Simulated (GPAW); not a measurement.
# Monolayer Sc2CCl2: surface electronic structure, part 3 of 4

Wanted: the bands by layer, the work function or ionisation potential, and valence spectra of monolayer Sc2CCl2.

GPAW 26.7.0; DFT, PBEsol, PAW datasets of GPAW, plane waves, scalar-relativistic.

So far, gap on the k-mesh (eV): step 2 (the crystal that the slab is cut from) 0.818.

## (4) Bands by layer

The main run: bands along the zone's path, the DOS and the planar potential.

run.py reads:

```python
import json
import numpy as np
from ase import Atoms
from ase.parallel import paropen
from gpaw import GPAW, PW, FermiDirac, Mixer, MixerDif, setup_paths

setup_paths.insert(0, '.')
atoms = Atoms(['Cl', 'Sc', 'C', 'Sc', 'Cl'],
              cell=[[3.400998, 1e-06, 0.0], [-1.700498, 2.94535, 0.0], [0.0, 0.0, 20.791039]],
              scaled_positions=[[0.333333, 0.666667, 0.638103], [0.666667, 0.333333, 0.558693], [0.0, -0.0, 0.5], [0.333333, 0.666667, 0.441307], [0.666667, 0.333333, 0.361897]],
              pbc=(True, True, True))
params = dict(mode=PW(500),
              xc='PBEsol',
              kpts={'size': (12, 12, 1), 'gamma': True},
              occupations=FermiDirac(0.02),
              nbands=-8,
              maxiter=200,
              txt='gs.txt',
              mixer=Mixer(0.05, 8, 80))
atoms.calc = calc = GPAW(**params)
atoms.get_potential_energy()
ef = calc.get_fermi_level()
nk, ns = len(calc.get_ibz_k_points()), calc.get_number_of_spins()
out = dict(free=atoms.get_potential_energy(force_consistent=True), ef=ef, nel=calc.get_number_of_electrons(), cell=atoms.cell[:], frac=atoms.get_scaled_positions(wrap=False),
           eig=[[calc.get_eigenvalues(k, s) for k in range(nk)] for s in range(ns)], forces=atoms.get_forces(apply_constraint=False))
out['v'] = calc.get_electrostatic_potential().mean(axis=(0, 1))
out['site_potential'] = calc.get_atomic_electrostatic_potentials()
dos = calc.dos(shift_fermi_level=False)
e = ef + np.arange(-30, 12, 0.05)
out['e'], out['dos'] = e - ef, dos.raw_dos(e, width=0.12)
kpts = [[0.333333, 0.333333, 0.0], [0.316667, 0.316667, 0.0], [0.3, 0.3, 0.0], [0.283333, 0.283333, 0.0], ..., [0.35, 0.3, 0.0]]  # list cut here
bands = calc.fixed_density(kpts=kpts, symmetry='off', txt='bands.txt', convergence={'bands': -2})
out['band_e'] = [[bands.get_eigenvalues(k, s) for k in range(len(kpts))] for s in range(ns)]
bands.write('bands.gpw', mode='all')
with paropen('out.json', 'w') as f:
    json.dump(out, f, default=lambda a: a.tolist())
```

The run is started by

```sh
$ gpaw-setup -f PBEsol Cl > setup.log
$ gpaw-setup -f PBEsol Sc > setup.log
$ gpaw-setup -f PBEsol C > setup.log
$ OMP_NUM_THREADS=1 mpirun -n 4 gpaw python run.py > run.log
```

Numbers of over 12 decimals in the logs are rounded to 6 here.

What it wrote:

```text
__  _  _
 | _ |_)|_||  |
 |__||  | ||/\| - 26.7.0

units:  Angstrom and eV
cores:  4
OpenMP: True

Versions:

Paths:

Git-hashes:

OMP_NUM_THREADS: 1

Environment variables:
  GPAW_CPUPY:          False
  GPAW_DEBUG:          False
  GPAW_MPI_BACKEND:    cgpaw
  GPAW_MPI_OPTIONS:    None
  GPAW_NO_C_EXTENSION: False
  GPAW_NO_GPU_MPI:     False
  GPAW_TRACE:          False
  GPAW_USE_GPUS:       False

Input parameters:
  mode=PW(ecut=500.0),
  kpts=MonkhorstPack(size=(12, 12, 1), gamma=True),
  maxiter=200,
  mixer=Pulay(name='pulay', nmaxold=8, beta=0.05, weight=80, sigma=0.015, g_ss=None),
  nbands=-8,
  occupations=Occupations(name='fermi-dirac', width=0.02, fixmagmom=False),
  xc=XC(name='PBEsol')

Diagonalizing LCAO Hamiltonian
Converting LCAO to pw mode

         Cl

            Sc

       C Sc

            Cl

Atoms  # Å, Bohr magnetons
|   | symbol |         x |        y |         z |    initial magnetic moments |
|---|--------|-----------|----------|-----------|-----------------------------|
| 0 |     Cl | -0.000001 | 1.963568 | 13.266824 | ( 0.0000,  0.0000,  0.0000) |
| 1 |     Sc |  1.700501 | 0.981783 | 11.615808 | ( 0.0000,  0.0000,  0.0000) |
| 2 |      C |  0.000000 | 0.000000 | 10.395520 | ( 0.0000,  0.0000,  0.0000) |
| 3 |     Sc | -0.000001 | 1.963568 |  9.175231 | ( 0.0000,  0.0000,  0.0000) |
| 4 |     Cl |  1.700501 | 0.981783 |  7.524215 | ( 0.0000,  0.0000,  0.0000) |

Unit cell  # Å
| periodic |         x |        y |         z |   lengths |     angles |
|----------|-----------|----------|-----------|-----------|------------|
|      yes |  3.400998 | 0.000001 |  0.000000 |  3.400998 |  90.000000 |
|      yes | -1.700498 | 2.945350 |  0.000000 |  3.400997 |  90.000000 |
|      yes |  0.000000 | 0.000000 | 20.791039 | 20.791039 | 119.999974 |

Number of symmetries: 2
Symmetry operations  # r_c * U_cc + t_c -> r_c
|   | kind |            matrix            |
|---|------|------------------------------|
| 0 |  E   |  1, 0, 0,  0, 1, 0,  0, 0, 1 |
| 1 |  i   | -1, 0, 0,  0,-1, 0,  0, 0,-1 |

BZ-sampling:
  Number of BZ points: 144
  Number of IBZ points: 74

  Monkhorst-Pack size: [12, 12, 1]
  Monkhorst-Pack shift: [0.041667, 0.041667, 0.0]

K-points  # in reciprocal-cell coordinates
|     |                                coordinates |     weight |
|-----|--------------------------------------------|------------|
|   0 | ( -0.00000000,  -0.00000000,   0.00000000) | 0.00694444 |
|   1 | ( -0.00000000,   0.08333333,   0.00000000) | 0.01388889 |
|   2 | ( -0.00000000,   0.16666667,   0.00000000) | 0.01388889 |
|   3 | ( -0.00000000,   0.25000000,   0.00000000) | 0.01388889 |
|   4 | ( -0.00000000,   0.33333333,   0.00000000) | 0.01388889 |
|   5 | ( -0.00000000,   0.41666667,   0.00000000) | 0.01388889 |
|   6 | ( -0.00000000,   0.50000000,   0.00000000) | 0.00694444 |
|   7 | (  0.08333333,  -0.41666667,   0.00000000) | 0.01388889 |
|   8 | (  0.08333333,  -0.33333333,   0.00000000) | 0.01388889 |
|   9 | (  0.08333333,  -0.25000000,   0.00000000) | 0.01388889 |
| ... |                                            |            |
|  73 | (  0.50000000,   0.50000000,   0.00000000) | 0.00694444 |

Plane wave coefficients: 5307
Cutoff: 500.0 eV

Spin-components: 1 (collinear spins)
Bands:           28
Projectors:      27
Spin-degeneracy: 2
Datatype:        complex128

  Storage: CPU
  Wave functions: 175_937_664 bytes (43_984_416 per core)
  Projectors: 188_504_640 bytes (47_126_160 per core)

Parallelization:
  kpt:    4
  domain: 1
  band:   1

Density:
  Valence electrons: 40.0
  Components: 1
  Grid points: [ 18  18 108]
  Charge: 0.0  # |e|

Potential:
  Grid points: [ 18  18 108]

species:
  Cl:
    name:    Chlorine
    Z:       17.0
    valence: 7
    core:    10
    charge:  0.0  # [|e|]
    compensation charges:
      type: gauss
      rc: 0.25  # [Å]
      lmax: 2
    cutoffs:
      filter: 1.40  # [Å]
      core: 1.49  # [Å]
    projectors
    | kind |    occ | energy [eV] | rcut [Å] |
    |------|--------|-------------|----------|
    |   3s |  2.000 |     -20.615 |    0.794 |
    |   3p |  5.000 |      -8.561 |    0.794 |
    |    s |        |       6.597 |    0.794 |
    |    p |        |      18.651 |    0.794 |
    |    d |        |       0.000 |    0.794 |

    Using partial waves for Cl as LCAO basis

  Sc:
    name:    Scandium
    Z:       21.0
    valence: 11
    core:    10
    charge:  0.0  # [|e|]
    compensation charges:
      type: gauss
      rc: 0.39  # [Å]
      lmax: 2
    cutoffs:
      filter: 2.14  # [Å]
      core: 1.08  # [Å]
    projectors
    | kind |    occ | energy [eV] | rcut [Å] |
    |------|--------|-------------|----------|
    |   3s |  2.000 |     -54.868 |    1.228 |
    |   4s |  2.000 |      -4.188 |    1.228 |
    |   3p |  6.000 |     -33.549 |    1.281 |
    |   4p |  0.000 |      -1.451 |    1.281 |
    |   3d |  1.000 |      -3.246 |    1.196 |
    |    d |        |      23.966 |    1.196 |

    Using partial waves for Sc as LCAO basis

  C:
    name:    Carbon
    Z:       6.0
    valence: 4
    core:    2
    charge:  0.0  # [|e|]
    compensation charges:
      type: gauss
      rc: 0.20  # [Å]
      lmax: 2
    cutoffs:
      filter: 1.14  # [Å]
      core: 1.14  # [Å]
    projectors
    | kind |    occ | energy [eV] | rcut [Å] |
    |------|--------|-------------|----------|
    |   2s |  2.000 |     -13.648 |    0.635 |
    |   2p |  2.000 |      -5.232 |    0.635 |
    |    s |        |      13.563 |    0.635 |
    |    p |        |      21.979 |    0.635 |
    |    d |        |       0.000 |    0.635 |

    Using partial waves for C as LCAO basis

Reference energy: -67623.361598  # eV

eigensolver:
  PPCG
  Converge bands: occupied
  niter=2

density mixing:
  Pulay-Mixer
  Linear mixing parameters: 0.05
  Old densities: 8
  Fourier metric: weight=80, sigma=0.015

occupation numbers:
  Fermi-Dirac:
    width: 0.0200  # eV

poisson solver:
  ecut: 4000.0  # eV

xc functional:
  name: PBEsol with 2 nearest neighbor stencil

Initialization done in: 1.958 s

convergence criteria:
- Maximum [total energy] change in last 3 cyles: 0.0005 eV / valence electron
- Maximum integral of absolute [dens]ity change: 0.0001 electrons / valence electron
- Maximum integral of absolute [eigenst]ate change: 4e-08 eV^2 / valence electron
maximum number of iterations: 200

SCF iterations
|iter     |     time |      energy | eigst |  dens |
|---------|----------|-------------|-------|-------|
|iter:   1|       0s |  -35.714589 | +0.62 |       |
|iter:   2|       5s |  -34.294532 | -0.62 | -1.00 |
|iter:   3|       9s |  -31.720240 | +0.23 | -1.05 |
|iter:   4|      13s |  -31.686236 | -0.74 | -1.41 |
|iter:   5|      17s |  -31.676420 | -1.57 | -1.44 |
|iter:   6|      21s |  -31.633515 | -1.11 | -1.59 |
|iter:   7|      25s |  -31.612793 | -1.77 | -1.68 |
|iter:   8|      30s |  -31.619281 | -2.27 | -1.87 |
|iter:   9|      34s |  -31.633357 | -2.22 | -2.32 |
|iter:  10|      38s |  -31.616535c| -2.28 | -2.12 |
|iter:  11|      42s |  -31.616968c| -3.08 | -3.03 |
|iter:  12|      46s |  -31.617092c| -3.53 | -3.09 |
|iter:  13|      50s |  -31.618056c| -3.27 | -3.02 |
|iter:  14|      54s |  -31.617426c| -3.89 | -2.75 |
|iter:  15|      59s |  -31.617144c| -4.06 | -2.88 |
|iter:  16|      63s |  -31.617038c| -4.44 | -3.04 |
|iter:  17|      67s |  -31.617067c| -5.56 | -3.15 |
|iter:  18|      71s |  -31.617131c| -3.80 | -3.11 |
|iter:  19|      75s |  -31.617480c| -3.91 | -3.15 |
|iter:  20|      79s |  -31.617372c| -5.36 | -3.00 |
|iter:  21|      84s |  -31.617126c| -4.34 | -3.03 |
|iter:  22|      88s |  -31.616966c| -4.06 | -3.24 |
|iter:  23|      92s |  -31.616967c| -5.18 | -4.00c|
|iter:  24|      96s |  -31.616967c| -6.05 | -4.12c|
|iter:  25|     100s |  -31.616967c| -6.88 | -4.22c|
|iter:  26|     105s |  -31.616967c| -6.62 | -4.40c|
|iter:  27|     109s |  -31.616967c| -7.67c| -4.58c|

Converged in 27 steps
SCF loop duration: 112.281 s (4.159 s/step)
Energy contributions relative to reference atoms: (reference = -67623.361598)

Energy contributions:
  Kinetic:          23.180020
  Coulomb:         -24.704455
  Zero:              0.279630
  External:          0.000000
  Xc:              -30.372162
  Entropy:          -0.000000
  Spinorbit:         0.000000
  ----------------------------
  Free energy:     -31.616967
  Extrapolated:    -31.616967

dipole moment: (-3.382329, -5.858363, 0.000031)  # |e|*Ang

Fermi level: -0.846
Eigenvalues  # (at kpt = [-0.000, -0.000, 0.000])
| band index |      eig [eV] | occ [0-2] |
|------------|---------------|-----------|
|          0 |       -49.302 |     2.000 |
|        ... |               |           |
|         12 |        -4.983 |     2.000 |
|         13 |        -3.723 |     2.000 |
|         14 |        -3.723 |     2.000 |
|         15 |        -3.529 |     2.000 |
|         16 |        -3.529 |     2.000 |
|         17 |        -2.186 |     2.000 |
|         18 |        -1.237 |     2.000 |
|         19 |        -1.237 |     2.000 |
|         20 |         1.249 |     0.000 |
|         21 |         1.249 |     0.000 |
|         22 |         1.518 |     0.000 |
|         23 |         2.717 |     0.000 |
|         24 |         2.717 |     0.000 |
|         25 |         2.767 |     0.000 |
|         26 |         2.767 |     0.000 |
|         27 |         2.825 |     0.000 |

Gap: 0.785 eV
Transition (v -> c):
  (s=0, k=0, n=19, [-0.00, -0.00, 0.00]) -> (s=0, k=67, n=20, [0.50, -0.00, 0.00])
Direct/indirect transitions are different
Direct gap: 1.080 eV
Transition at: (s=0, k=67, n=19, [0.50, -0.00, 0.00])

Forces  # eV/Ang
|        x |        y |        z |
|----------|----------|----------|
|  0.00001 |  0.00000 |  0.01101 |  # Cl   0
| -0.00002 |  0.00000 |  0.05156 |  # Sc   1
|  0.00000 |  0.00000 |  0.00000 |  # C    2
|  0.00002 | -0.00000 | -0.05156 |  # Sc   3
| -0.00001 | -0.00000 | -0.01101 |  # Cl   4

Force computation time: 0.343  # s

timing:  # [seconds]
  Total:  226.992  # ━━━━━━━━━━━━━━━━━━━━━━━━━━━━━━━━━━━━━━━━━━━━━━━━━━━━━━━━
  Init:     1.636  # ╸
  SCF:    112.281  # ━━━━━━━━━━━━━━━━━━━━━━━━━━━╸
  Forces:   0.343  #

Max RSS: 368.797  # MiB
```

Run time: 3.8 min. Hardware: 4 MPI ranks of Arm Neoverse V2, shared host.

This step gave:

```yaml
free_energy: -31.62 eV
fermi_energy: -0.8456 eV
gap_on_the_k_mesh: 0.7847 eV
ionisation_potential_upper_face: 5.895 eV
upper_vacuum_level_less_the_lowest_empty_level_kohn_sham_affinity: 5.110 eV
ionisation_potential_lower_face: 5.895 eV
```

A(k,E), total over k along the path and E. Zero: valence-band maximum.

Ten even steps from '_' (0.0 eV⁻¹) to '@' (6.0 eV⁻¹), each cell a mean:
```
..::::::----++**####################****##**------++**++::..
==..__________..--..__________..::==++--..____________::==++
--====::________..::--------==++==..____________________..--
____..--====----======++++++--::______________________....__
____________....______________..::::________________....____
____________________________________::::..________::________
________________________________________..::::::::__________
______________________::::::..______________________________
..__________..::::====--::--====--::::::::::----::..______..
..::::====++====++==::::::::::--++==--::--::::::--====::::..
==----::::::::..__________________..::::..____________::--==
..::::..________________________________..::::::::::::::::..
______________::==++##@@@@@@%%++==--::..____________________
________..==++====++--......--++==::--==++++++++++--________
++++++##**::::==--..____..______--==::....::------**%%##++++
==++++--==##@@**--::::::::::::::--++%%**==--::::::::::==++==
##++++++++--....::::::::..::::::::....====..________..::++##
____..__________________________________..========++==--..__
____________________________________________________________
____________________________________________________________
____________________________________________________________
____________________________________________________________
```
Columns: k along the path (Å⁻¹) from 0 to 2.91; rows upwards: E (eV) from -7.31 to 4.12.

A(k,E), top over k along the path and E. Zero: valence-band maximum.

Ten even steps from '0' (0.01 eV⁻¹) to '9' (2.82 eV⁻¹), each cell a mean:
```
011122344555455444444322233310
200000011100000012320000000122
222100000122222221000000000011
000122222222222100000000000000
000000000000000011000000000000
000000000000000000110000010000
000000000000000000000111100000
000000000000000000000000000000
000000000011011100000000000000
000011111111111111111000010000
000000000000000000000000000000
000000000000000000000000000000
000000024579998543210000000000
000014544531113542345555530000
555762143100100034211233369755
466347963222222235864322222464
865553112221112221144100001358
001000000000000000001454454310
000000000000000000000000000000
000000000000000000000000000000
000000000000000000000000000000
000000000000000000000000000000
```
Columns: k along the path (Å⁻¹) from 0 to 2.91; rows upwards: E (eV) from -7.31 to 4.12.

A(k,E), middle over k along the path and E. Zero: valence-band maximum.

Values in eV⁻¹, 12 rows by 16 columns, each cell a mean:
```
0.80 0.44 0.43 0.82 1.24 1.10 1.09 1.09 1.06 1.37 1.30 0.87 0.48 0.71 1.08 1.01
0.74 0.93 0.70 0.49 0.66 1.22 1.35 1.28 0.93 0.39 0.07 0.04 0.03 0.04 0.16 0.54
0.03 0.07 0.32 0.51 0.46 0.22 0.14 0.18 0.45 0.47 0.15 0.04 0.04 0.21 0.39 0.04
0.03 0.03 0.04 0.04 0.05 0.07 0.10 0.09 0.06 0.10 0.40 0.51 0.52 0.34 0.04 0.03
0.46 0.30 0.24 0.65 0.97 1.43 1.36 1.41 1.19 0.88 0.93 0.98 1.01 0.66 0.36 0.46
1.43 1.58 1.94 1.58 1.18 0.61 0.54 0.55 0.93 1.34 1.26 0.79 0.63 1.01 1.35 1.40
0.61 0.62 0.20 0.07 0.06 0.12 0.19 0.16 0.09 0.07 0.16 0.62 0.69 0.69 0.73 0.63
0.07 0.06 0.07 0.07 0.11 0.11 0.08 0.10 0.11 0.09 0.07 0.08 0.09 0.09 0.07 0.07
0.13 0.15 0.20 0.23 0.20 0.13 0.10 0.11 0.17 0.23 0.23 0.17 0.15 0.14 0.13 0.12
0.03 0.05 0.03 0.01 0.03 0.11 0.15 0.14 0.06 0.02 0.04 0.08 0.09 0.08 0.06 0.04
0.01 0.01 0.01 0.00 0.01 0.01 0.01 0.01 0.01 0.01 0.01 0.01 0.01 0.01 0.01 0.01
0.00 0.00 0.00 0.00 0.00 0.00 0.00 0.00 0.00 0.00 0.00 0.00 0.00 0.00 0.00 0.00
```
Columns: k along the path (Å⁻¹) from 0 to 2.91; rows upwards: E (eV) from -7.31 to 4.12.

Peaks of A(k,E) at the labelled points: for each region the eleven nearest the zero at most, each over 6 % of that point's highest, and the highest may be left out; weight and spread sum the levels within three half widths or 0.3 eV, so near peaks share levels. Peaks of the spectral function, the first 40 of 66 rows:

```csv
point,weight on,E (eV),A (1/eV),weight near the peak,rms spread of levels (eV)
K,total,-4.45,8.909,4,0.113
K,total,-4.23,8.956,4,0.113
K,total,-3.53,8.124,2,0
K,total,-1.55,7.919,2,0
K,total,-0.59,4.053,1,0
K,total,3.01,4.441,1,0
K,total,3.33,8.144,2,0
K,top,-4.45,4.378,1.952,0.113
K,top,-4.23,4.33,1.952,0.113
K,top,-3.53,3.894,0.96,0
K,top,-1.55,0.463,0.113,0
K,top,-0.59,0.524,0.129,0
K,top,3.01,1.388,0.323,0
K,top,3.33,1.792,0.433,0
K,middle,-1.55,6.992,1.773,0
K,middle,-0.59,3.006,0.743,0
K,middle,3.01,1.664,0.353,0
K,middle,3.33,4.559,1.135,0
Γ,total,-4.69,4.032,1,0
Γ,total,-3.75,4.07,1,0
Γ,total,-2.49,9.125,4,0.097
Γ,total,-2.29,9.113,4,0.097
Γ,total,-0.95,4.099,1,0
Γ,total,-0.01,7.937,2,0
Γ,total,2.49,8.313,3,0.127
Γ,total,2.75,4.701,3,0.127
Γ,total,3.97,11.08,3,0.023
Γ,top,-4.69,1.678,0.416,0
Γ,top,-3.75,1.876,0.462,0
Γ,top,-2.49,4.142,1.883,0.097
Γ,top,-2.29,4.428,1.883,0.097
Γ,top,-0.95,0.97,0.235,0
Γ,top,-0.01,1.124,0.28,0
Γ,top,2.49,1.988,0.765,0.13
Γ,top,2.75,1.335,0.765,0.13
Γ,top,3.97,3.352,0.91,0.024
Γ,middle,-4.69,0.676,0.168,0
Γ,middle,-2.49,0.841,0.234,0.066
Γ,middle,-0.95,2.158,0.53,0
Γ,middle,-0.01,5.69,1.44,0
```

From the valence-band maximum. Planar mean, electrostatic potential against z:

```csv
z (Å),"planar mean, electrostatic potential (eV)"
0.0,5.89
0.5,5.89
1.0,5.89
1.5,5.89
2.0,5.89
2.5,5.89
3.0,5.89
3.5,5.89
4.0,5.89
4.5,5.89
5.0,5.89
5.5,5.85
6.0,5.65
6.5,4.52
7.0,-1.51
7.5,-15.3
8.0,-5.15
8.5,-3.66
9.0,-11.4
9.5,-8.80
10.0,-4.01
10.5,-7.31
11.0,-4.49
11.5,-11.9
12.0,-8.08
12.5,-2.50
13.0,-10.5
13.5,-10.4
14.0,2.16
14.5,5.23
15.0,5.78
15.5,5.87
16.0,5.89
16.5,5.89
17.0,5.89
17.5,5.89
18.0,5.89
18.5,5.89
19.0,5.89
19.5,5.89
20.0,5.89
20.5,5.89
```

The DOS has structure finer than the step of the table below, so its rows give means over 0.5 eV, whole bins alone (the curve runs from -16.8 to 3.69 eV). Peaks (eV: height): -15.01: 8.99, -7.91: 3.35, -4.61: 4.69, -3.71: 8.83, -2.91: 5.25, -1.71: 3.27, -0.81: 8.10.

Table of DOS by E, zero at the valence-band maximum; means over each step:

```csv
E (eV),DOS (states/eV/cell)
-16.5,0
-16.0,0.00722
-15.5,2.04
-15.0,5.81
-14.5,0.145
-14.0,0
-13.5,0
-13.0,0
-12.5,0
-12.0,0
-11.5,0
-11.0,0
-10.5,0
-10.0,0
-9.5,0
-9.0,0.158
-8.5,1.13
-8.0,2.38
-7.5,0.323
-7.0,0
-6.5,0
-6.0,0
-5.5,0.0406
-5.0,2.08
-4.5,3.68
-4.0,5.59
-3.5,5.66
-3.0,4.16
-2.5,2.72
-2.0,0.798
-1.5,2.34
-1.0,3.99
-0.5,4.14
0.0,0.805
0.5,0.0539
1.0,0.765
1.5,0.976
2.0,1.41
2.5,1.84
3.0,1.71
```

Electrostatic potential energy averaged over the atom's compensation charge by atom:

```csv
atom,electrostatic potential energy averaged over the atom's compensation charge (eV)
Cl1,-191
Sc2,-72
C3,-137
Sc4,-72
Cl5,-191
```

[end of part 3 of 4]

[Logs are printed without paths, hosts, clocks, repeated set-up lines and the standing remarks that a program may print on its own settings, such as how far it seeks lower states.]

[Hosts, paths, dates, database ids (printed as entryN), source tags and the programs' standing remarks are cut or masked in the printed files.]

[Maps of the electrostatic potential energy from the unnamed code leave out the sawtooth potential of an applied field or a dipole correction, so their vacuum need not be flat; work functions include it.]
